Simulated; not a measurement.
# GaN under biaxial strain, [001] free

How do the gap, the valleys and the masses of GaN change in a film strained to its substrate, grown along [001]? The cell was relaxed beforehand at this level; its volume lies 0.6 % under that of the starting entry.

Main program and level: unnamed code; DFT r2SCAN, spin-orbit coupling, plane waves, PAW; PAW set soft_1.

## Step 1: The structure

It takes space group F-43m (No. 216, cubic). The conventional cell has a = 4.498 Å, b = 4.498 Å, c = 4.498 Å, α = 90.00°, β = 90.00°, γ = 90.00°. Nearest to Ga lie 4 N at 1.95 Å. N has 4 Ga at 1.95 Å nearest. Farther neighbours and most contacts between anions are not listed.

## Step 2: Tight relaxation

The runs that follow take small differences, which need a base closer to rest than an ordinary relaxation gives.

Contents of input.yaml:

```yaml
crystal:
  lattice:
    - [0.0, 2.2488781877, 2.2488781877]
    - [2.2488781877, 0.0, 2.2488781877]
    - [2.2488781877, 2.2488781877, 0.0]
  atoms:
    - { symbol: Ga, position: [0.0, 0.0, 0.0] }
    - { symbol: "N", position: [0.25, 0.25, 0.25] }
kpoints:
  mp_grid: { grid: [8, 8, 8] }
hamiltonian:
  xc: r2scan
  pseudopotentials: { kind: paw_fr, paw: { folder: soft_1 } }
scf:
  occupations: { method: fixed }
output:
  forces: true
  stress: true
  eigenvalues: true
basis:
  ecutwfc: 600.0
magnetization:
  noncollinear: true
  spin_orbit: true
relax:
  adjacent_minimum: "off"
  f_tol: 0.001
  max_steps: 60
  cell: { stress_tol: 0.01 }
```

Run with:

```bash
> dft run input.yaml --threads 4 --pin off --max-ram 9216MiB --backend cpu --events-out ev --progress --plain --runs-dir out
```

Numbers of over 12 decimals in the logs are rounded to 6 here.

What it wrote:

```text
Engine: dft, x86_64-unknown-linux-gnu
Pseudopotentials: kind: paw_fr
Pseudopotential: Ga, paw, valence charge 13, recommended cutoff 500 eV (meta_gga), soft_1/Ga.paw
Pseudopotential: N, paw, valence charge 5, recommended cutoff 500 eV (meta_gga), soft_1/N.paw
Functional definition: r2SCAN
  parameter k0 = 0.174
  parameter k1 = 0.065
  parameter a1 = 4.9479
[...]
F+E_penalty+E_count = -4173.88418910 eV   max|allowed force component| = 1.388e-17 eV/Å   (the final SCF, on the basis selected at the relaxed cell)
  cell:  # Å, volume = 22.7472 Å³
    - [0.0, 2.2488781877, 2.2488781877]
    - [2.2488781877, 0.0, 2.2488781877]
    - [2.2488781877, 2.2488781877, 0.0]
  atoms:
    - { symbol: Ga, position: [0.0, 0.0, 0.0] }
    - { symbol: N, position: [0.25, 0.25, 0.25] }
[key lines of the parts left out:]
SCF converged after 5 iterations
Magnetization: |M| = 0.0000 μB,  M = (+0.0000, +0.0000, +0.0000) μB
Free energy (F): -4173.884189 eV
Fermi energy:    9.456649 eV
P = ⅓ Tr σ = 0.0047 GPa (0.047 kbar)
```

It took 18 s on 4 threads of Intel Xeon at 2.50GHz (Skylake/Cascade Lake), shared host; peak memory 0.58 GiB; 58 s of CPU time.

Little changed from the start: no atom moved by 0.005 Å and no cell edge by 0.1 %.

Numbers from this step:

| Item | Value |
| --- | --- |
| free energy | -4173.8842 eV |
| pressure | 0.004719 GPa |
| energy per atom | -2086.9421 eV |
| volume per atom | 11.37 Å³/atom |
| VBM k | 0, 0, 0 |
| CBM k | 0, 0, 0 |
| gap on the ground-state mesh | 2.167 eV |
| direct gap on the ground-state mesh | 2.167 eV |

## Step 3: Cell, strain +0 %

A self-consistent run at this geometry gives its density, potential and energy.

The unstrained member of the series.

input.yaml: that of step 2 with these lines changed.

```diff
@@ -14,3 +14,3 @@
 scf:
-  occupations: { method: fixed }
+  occupations: { method: gaussian, width: 0.02 }
 output:
@@ -24,6 +24 @@
   spin_orbit: true
-relax:
-  adjacent_minimum: "off"
-  f_tol: 0.001
-  max_steps: 60
-  cell: { stress_tol: 0.01 }
```

What it wrote:

```text
[...]
Crystal: 2 atoms, lattice volume = 22.747 Å³
Basis set: ecut = 600 eV, 749 PW (Γ), exchange–correlation on 108×108×108 points (64 copies of the dense FFT grid, shifted against one another)
Bands: 26, of which v1, the nominal top of the filled ones, is band 18 counted from 1 (17 counted from 0)
[...]
k-point 1: bands = [... 14 lower, 9.2807, 9.2807, 9.2866, 9.2949, 12.7779, 12.7779, 19.7904, 19.7904, ... 4 higher]
  k-point 2: bands = [... 14 lower, 8.9056, 8.9056, 8.9166, 8.9280, 14.0474, 14.0474, 18.9799, 18.9799, ... 4 higher]
  k-point 28: bands = [... 14 lower, 5.6235, 5.6260, 5.7125, 5.7596, 16.1927, 16.2003, 18.6598, 18.6698, ... 4 higher]
[key lines of the parts left out:]
SCF converged after 8 iterations
Magnetization: |M| = 0.0000 μB,  M = (+0.0000, +0.0000, +0.0000) μB
Free energy (F): -4173.884189 eV
Fermi energy:    10.540396 eV
P = ⅓ Tr σ = 0.0046 GPa (0.046 kbar)
```

Elapsed: 9.3 s, on 4 threads; peak memory 0.56 GiB.

The pressure is 0.00 GPa.

The run ends at a pressure of 0.00 GPa.

## Step 4: Band edges, strain +0 %

The curvature is taken from levels at small steps around each extremum, in 13 directions and at two step lengths.

input.yaml, the sections that differ from step 3:

```yaml
scf:
  occupations: { method: gaussian, width: 0.01 }
  n_extra_bands: 16
output:
  eigenvalues: true
  eigenstates:
    kpoints:
      - [0.0, 0.0, 0.0]
      - [0.0, 0.002863361, 0.002863361]
      - [0.002863361, 0.0, 0.002863361]
      - [0.002863361, 0.002863361, 0.0]
      - [0.002024702, 0.002024702, 0.004049403]
      - [-0.002024702, 0.002024702, 0.0]
      - [0.002024702, 0.004049403, 0.002024702]
      - [-0.002024702, 0.0, 0.002024702]
      [... 98 more points cut here ...]
checkpoint:
  read: start.run
  write: ck
  compress: false
  write_wavefunctions: false
  write_every: 100000
# crystal, kpoints, hamiltonian, basis, magnetization: as in step 3
```

What it wrote:

```text
[...]
Crystal: 2 atoms, lattice volume = 22.747 Å³
Basis set: ecut = 600 eV, 749 PW (Γ), exchange–correlation on 108×108×108 points (64 copies of the dense FFT grid, shifted against one another)
Bands: 34, of which v1, the nominal top of the filled ones, is band 18 counted from 1 (17 counted from 0)
Symmetry: 24 space group operations + 24 with time reversal
[...]
k-point 0: bands = [... 14 lower, 9.4566, 9.4566, 9.4566, 9.4566, 11.6241, 11.6241, 20.3060, 20.3060, ... 12 higher]
  k-point 1: bands = [... 14 lower, 9.2807, 9.2807, 9.2866, 9.2949, 12.7779, 12.7779, 19.7904, 19.7904, ... 12 higher]
  k-point 2: bands = [... 14 lower, 8.9056, 8.9056, 8.9166, 8.9280, 14.0474, 14.0474, 18.9800, 18.9800, ... 12 higher]
  k-point 28: bands = [... 14 lower, 5.6235, 5.6260, 5.7125, 5.7596, 16.1927, 16.2004, 18.6598, 18.6698, ... 12 higher]
[key lines of the parts left out:]
SCF converged after 2 iterations
Magnetization: |M| = 0.0000 μB,  M = (+0.0000, +0.0000, +0.0000) μB
Free energy (F): -4173.884189 eV
Fermi energy:    10.540368 eV
```

Wall time 19 s (4 threads); peak memory 0.55 GiB.

Principal masses from central differences at 0.008 and 0.03 1/Å; none where several bands meet, where no mass tensor could be fitted or where the gap at the point is too small for a parabola. Band extrema:

| band | point | k1 | k2 | k3 | valleys in the zone | degeneracy | E - E_VBM (eV) | direct gap there (eV) | m1 (m_e) | m2 (m_e) | m3 (m_e) | DOS mass of one valley (m_e) | conductivity mass (m_e) | non-parabolicity (1/eV) |
| --- | --- | --- | --- | --- | --- | --- | --- | --- | --- | --- | --- | --- | --- | --- |
| conduction | Γ | 0 | 0 | 0 | 1 | 2 | 2.167 | 2.167 | 0.171 | 0.171 | 0.171 | 0.171 | 0.171 | - |
| valence | Γ | 0 | 0 | 0 | 1 | 4 | 0 | 2.167 | - | - | - | - | - | - |

The gap is 2.167 eV.

## Step 5: Cell, strain -0.5 %

The strain in the plane is imposed. The free axis is adjusted in a few runs until its stress vanishes, with the ions relaxed where symmetry leaves them free; the last run is shown.

The cell differs from the one that the last finished run ended in (c 3.180 → 3.164 Å, γ 60.0 → 59.7°).

input.yaml, the sections that differ from step 4:

```yaml
crystal:
  lattice:
    - [0.0, 2.2376337968, 2.2608953456]
    - [2.2376337968, 0.0, 2.2608953456]
    - [2.2376337968, 2.2376337968, 0.0]
  atoms:
    - { symbol: Ga, position: [0.0, 0.0, 0.0] }
    - { symbol: "N", position: [0.25, 0.25, 0.25] }
scf:
  occupations: { method: gaussian, width: 0.02 }
output:
  forces: true
  stress: true
  eigenvalues: true
# kpoints, hamiltonian, basis, magnetization: as in step 4
# checkpoint: removed
```

What it wrote:

```text
[...]
Crystal: 2 atoms, lattice volume = 22.641 Å³
Basis set: ecut = 600 eV, 741 PW (Γ), exchange–correlation on 108×108×108 points (64 copies of the dense FFT grid, shifted against one another)
Bands: 26, of which v1, the nominal top of the filled ones, is band 18 counted from 1 (17 counted from 0)
Symmetry: 8 space group operations + 8 with time reversal
[...]
k-point 1: bands = [... 14 lower, 9.3339, 9.3373, 9.3749, 9.3801, 12.8780, 12.8782, 19.8824, 19.8990, ... 4 higher]
  k-point 2: bands = [... 14 lower, 8.9501, 8.9543, 9.0092, 9.0165, 14.1494, 14.1498, 19.0721, 19.0813, ... 4 higher]
  k-point 58: bands = [... 14 lower, 6.7378, 6.7378, 6.7797, 6.7797, 13.3459, 13.3459, 16.9763, 16.9763, ... 4 higher]
[key lines of the parts left out:]
SCF converged after 8 iterations
Magnetization: |M| = 0.0000 μB,  M = (+0.0000, +0.0000, +0.0000) μB
Free energy (F): -4173.883202 eV
Fermi energy:    10.635866 eV
P = ⅓ Tr σ = 0.9269 GPa (9.269 kbar)
```

It took 14 s on 4 threads; peak memory 0.61 GiB; 49 s of CPU time.

With a free strain of +0.53 %, built into this cell, the stress on the free axis is gone.

## Step 6: Band edges, strain -0.5 %

input.yaml, the sections that differ from step 5:

```yaml
scf:
  occupations: { method: gaussian, width: 0.01 }
  n_extra_bands: 16
output:
  eigenvalues: true
  eigenstates:
    kpoints:
      - [0.0, 0.0, 0.0]
      - [0.0, 0.002849044, 0.002849044]
      - [0.002849044, 0.0, 0.002849044]
      - [0.002878661, 0.002878661, 0.0]
      - [0.002014578, 0.002014578, 0.004029156]
      - [-0.002014578, 0.002014578, 0.0]
      - [0.002035521, 0.004050099, 0.002014578]
      - [-0.002035521, -2.0943e-05, 0.002014578]
      [... 98 more points cut here ...]
checkpoint:
  read: start.run
  write: ck
  compress: false
  write_wavefunctions: false
  write_every: 100000
# crystal, kpoints, hamiltonian, basis, magnetization: as in step 5
```

What it wrote:

```text
[...]
Crystal: 2 atoms, lattice volume = 22.641 Å³
Basis set: ecut = 600 eV, 741 PW (Γ), exchange–correlation on 108×108×108 points (64 copies of the dense FFT grid, shifted against one another)
Bands: 34, of which v1, the nominal top of the filled ones, is band 18 counted from 1 (17 counted from 0)
Symmetry: 8 space group operations + 8 with time reversal
[...]
k-point 0: bands = [... 14 lower, 9.5388, 9.5388, 9.5447, 9.5447, 11.7271, 11.7271, 20.4085, 20.4085, ... 12 higher]
  k-point 1: bands = [... 14 lower, 9.3339, 9.3373, 9.3750, 9.3801, 12.8781, 12.8782, 19.8824, 19.8990, ... 12 higher]
  k-point 2: bands = [... 14 lower, 8.9501, 8.9544, 9.0092, 9.0165, 14.1494, 14.1498, 19.0722, 19.0813, ... 12 higher]
  k-point 58: bands = [... 14 lower, 6.7378, 6.7378, 6.7797, 6.7797, 13.3459, 13.3459, 16.9763, 16.9763, ... 12 higher]
[key lines of the parts left out:]
SCF converged after 2 iterations
Magnetization: |M| = 0.0000 μB,  M = (+0.0000, +0.0000, +0.0000) μB
Free energy (F): -4173.883202 eV
Fermi energy:    10.635885 eV
```

Run time: 24 s. Hardware: 4 threads; peak memory 0.62 GiB; 86 s of CPU time.

Principal masses from central differences at 0.008 and 0.03 1/Å; none where several bands meet, where no mass tensor could be fitted or where the gap at the point is too small for a parabola; none for the valence maximum, since another band lies close below it and the curvature changes within a few kT or between the two step lengths. Band extrema:

| band | point | k1 | k2 | k3 | valleys in the zone | degeneracy | E - E_VBM (eV) | direct gap there (eV) | m1 (m_e) | m2 (m_e) | m3 (m_e) | DOS mass of one valley (m_e) | conductivity mass (m_e) | non-parabolicity (1/eV) |
| --- | --- | --- | --- | --- | --- | --- | --- | --- | --- | --- | --- | --- | --- | --- |
| conduction | Γ | 0 | 0 | 0 | 1 | 2 | 2.182 | 2.182 | 0.173 | 0.173 | 0.175 | 0.173 | 0.173 | - |
| valence | Γ | 0 | 0 | 0 | 1 | 2 | 0 | 2.182 | - | - | - | - | - | - |

The gap is 2.182 eV, +15 meV against the first member of the series.

## Step 7: Cell, strain +0.5 %

The cell differs from the one that the last finished run ended in (c 3.164 → 3.196 Å, α 60.2 → 59.8°, β 60.2 → 59.8°, γ 59.7 → 60.3°; other edges change by under 0.2 %).

input.yaml, the sections that differ from step 6:

```yaml
crystal:
  lattice:
    - [0.0, 2.2601225786, 2.2368610298]
    - [2.2601225786, 0.0, 2.2368610298]
    - [2.2601225786, 2.2601225786, 0.0]
  atoms:
    - { symbol: Ga, position: [0.0, 0.0, 0.0] }
    - { symbol: "N", position: [0.25, 0.25, 0.25] }
scf:
  occupations: { method: gaussian, width: 0.02 }
output:
  forces: true
  stress: true
  eigenvalues: true
# kpoints, hamiltonian, basis, magnetization: as in step 6
# checkpoint: removed
```

What it wrote:

```text
[...]
Crystal: 2 atoms, lattice volume = 22.852 Å³
Basis set: ecut = 600 eV, 749 PW (Γ), exchange–correlation on 108×108×108 points (64 copies of the dense FFT grid, shifted against one another)
Bands: 26, of which v1, the nominal top of the filled ones, is band 18 counted from 1 (17 counted from 0)
Symmetry: 8 space group operations + 8 with time reversal
[...]
k-point 1: bands = [... 14 lower, 9.1946, 9.1977, 9.2346, 9.2395, 12.6795, 12.6796, 19.6796, 19.6956, ... 4 higher]
  k-point 2: bands = [... 14 lower, 8.8154, 8.8195, 8.8729, 8.8802, 13.9464, 13.9468, 18.8732, 18.8819, ... 4 higher]
  k-point 58: bands = [... 14 lower, 6.5219, 6.5219, 6.5642, 6.5642, 13.1083, 13.1083, 16.5440, 16.5440, ... 4 higher]
[key lines of the parts left out:]
SCF converged after 8 iterations
Magnetization: |M| = 0.0000 μB,  M = (+0.0000, +0.0000, +0.0000) μB
Free energy (F): -4173.883232 eV
Fermi energy:    10.468810 eV
P = ⅓ Tr σ = -0.8996 GPa (-8.996 kbar)
```

Elapsed: 14 s, on 4 threads; peak memory 0.6 GiB; 46 s of CPU time.

With a free strain of -0.53 %, built into this cell, the stress on the free axis is gone.

## Step 8: Band edges, strain +0.5 %

input.yaml, the sections that differ from step 7:

```yaml
scf:
  occupations: { method: gaussian, width: 0.01 }
  n_extra_bands: 16
output:
  eigenvalues: true
  eigenstates:
    kpoints:
      - [0.0, 0.0, 0.0]
      - [0.0, 0.002877677, 0.002877677]
      - [0.002877677, 0.0, 0.002877677]
      - [0.00284806, 0.00284806, 0.0]
      - [0.002034825, 0.002034825, 0.00406965]
      - [-0.002034825, 0.002034825, 0.0]
      - [0.002013882, 0.004048708, 0.002034825]
      - [-0.002013882, 2.0943e-05, 0.002034825]
      [... 98 more points cut here ...]
checkpoint:
  read: start.run
  write: ck
  compress: false
  write_wavefunctions: false
  write_every: 100000
# crystal, kpoints, hamiltonian, basis, magnetization: as in step 7
```

What it wrote:

```text
[...]
Crystal: 2 atoms, lattice volume = 22.852 Å³
Basis set: ecut = 600 eV, 749 PW (Γ), exchange–correlation on 108×108×108 points (64 copies of the dense FFT grid, shifted against one another)
Bands: 34, of which v1, the nominal top of the filled ones, is band 18 counted from 1 (17 counted from 0)
Symmetry: 8 space group operations + 8 with time reversal
[...]
k-point 0: bands = [... 14 lower, 9.3709, 9.3709, 9.4151, 9.4151, 11.5225, 11.5225, 20.2056, 20.2056, ... 12 higher]
  k-point 1: bands = [... 14 lower, 9.1946, 9.1978, 9.2346, 9.2396, 12.6795, 12.6796, 19.6796, 19.6956, ... 12 higher]
  k-point 2: bands = [... 14 lower, 8.8154, 8.8196, 8.8729, 8.8802, 13.9464, 13.9468, 18.8732, 18.8819, ... 12 higher]
  k-point 58: bands = [... 14 lower, 6.5219, 6.5219, 6.5642, 6.5642, 13.1083, 13.1083, 16.5440, 16.5440, ... 12 higher]
[key lines of the parts left out:]
SCF converged after 2 iterations
Magnetization: |M| = 0.0000 μB,  M = (+0.0000, +0.0000, +0.0000) μB
Free energy (F): -4173.883232 eV
Fermi energy:    10.468831 eV
```

The job ended after 30 s (4 threads; peak memory 0.61 GiB; 94 s of CPU time).

Principal masses from central differences at 0.008 and 0.03 1/Å; none where several bands meet, where no mass tensor could be fitted or where the gap at the point is too small for a parabola; none for the valence maximum, since another band lies close below it and the curvature changes within a few kT or between the two step lengths. Band extrema:

| band | point | k1 | k2 | k3 | valleys in the zone | degeneracy | E - E_VBM (eV) | direct gap there (eV) | m1 (m_e) | m2 (m_e) | m3 (m_e) | DOS mass of one valley (m_e) | conductivity mass (m_e) | non-parabolicity (1/eV) |
| --- | --- | --- | --- | --- | --- | --- | --- | --- | --- | --- | --- | --- | --- | --- |
| conduction | Γ | 0 | 0 | 0 | 1 | 2 | 2.107 | 2.107 | 0.168 | 0.17 | 0.17 | 0.169 | 0.169 | - |
| valence | Γ | 0 | 0 | 0 | 1 | 2 | 0 | 2.107 | - | - | - | - | - | - |

The gap is 2.107 eV, -60 meV against the first member of the series.

## Step 9: Cell, strain -1 %

The cell differs from the one that the last finished run ended in (c 3.196 → 3.149 Å, α 59.8 → 60.3°, β 59.8 → 60.3°, γ 60.3 → 59.3°; other edges change by under 0.2 %).

input.yaml, the sections that differ from step 8:

```yaml
crystal:
  lattice:
    - [0.0, 2.2263894058, 2.2726870062]
    - [2.2263894058, 0.0, 2.2726870062]
    - [2.2263894058, 2.2263894058, 0.0]
  atoms:
    - { symbol: Ga, position: [0.0, 0.0, 0.0] }
    - { symbol: "N", position: [0.25, 0.25, 0.25] }
scf:
  occupations: { method: gaussian, width: 0.02 }
output:
  forces: true
  stress: true
  eigenvalues: true
# kpoints, hamiltonian, basis, magnetization: as in step 8
# checkpoint: removed
```

What it wrote:

```text
[...]
Crystal: 2 atoms, lattice volume = 22.531 Å³
Basis set: ecut = 600 eV, 733 PW (Γ), exchange–correlation on 108×108×108 points (64 copies of the dense FFT grid, shifted against one another)
Bands: 26, of which v1, the nominal top of the filled ones, is band 18 counted from 1 (17 counted from 0)
Symmetry: 8 space group operations + 8 with time reversal
[...]
k-point 1: bands = [... 14 lower, 9.3873, 9.3916, 9.4696, 9.4742, 12.9822, 12.9825, 19.9740, 20.0069, ... 4 higher]
  k-point 2: bands = [... 14 lower, 8.9924, 8.9976, 9.1101, 9.1167, 14.2548, 14.2555, 19.1602, 19.1785, ... 4 higher]
  k-point 58: bands = [... 14 lower, 6.8501, 6.8501, 6.8918, 6.8918, 13.4726, 13.4726, 17.1968, 17.1968, ... 4 higher]
[key lines of the parts left out:]
SCF converged after 8 iterations
Magnetization: |M| = 0.0000 μB,  M = (+0.0000, +0.0000, +0.0000) μB
Free energy (F): -4173.880213 eV
Fermi energy:    10.735095 eV
P = ⅓ Tr σ = 1.8886 GPa (18.886 kbar)
```

Run time: 15 s. Hardware: 4 threads; peak memory 0.6 GiB.

With a free strain of +1.06 %, built into this cell, the stress on the free axis is gone.

(Part 1 of 3 ends here.)

[Launcher and loader lines and one remark on files are left out of these logs.]

[Logs are printed without paths, hosts, clocks, repeated set-up lines and the standing remarks that a program may print on its own settings, such as how far it seeks lower states.]

[Hosts, paths, dates, database ids (printed as entryN), source tags and the programs' standing remarks are cut or masked in the printed files.]
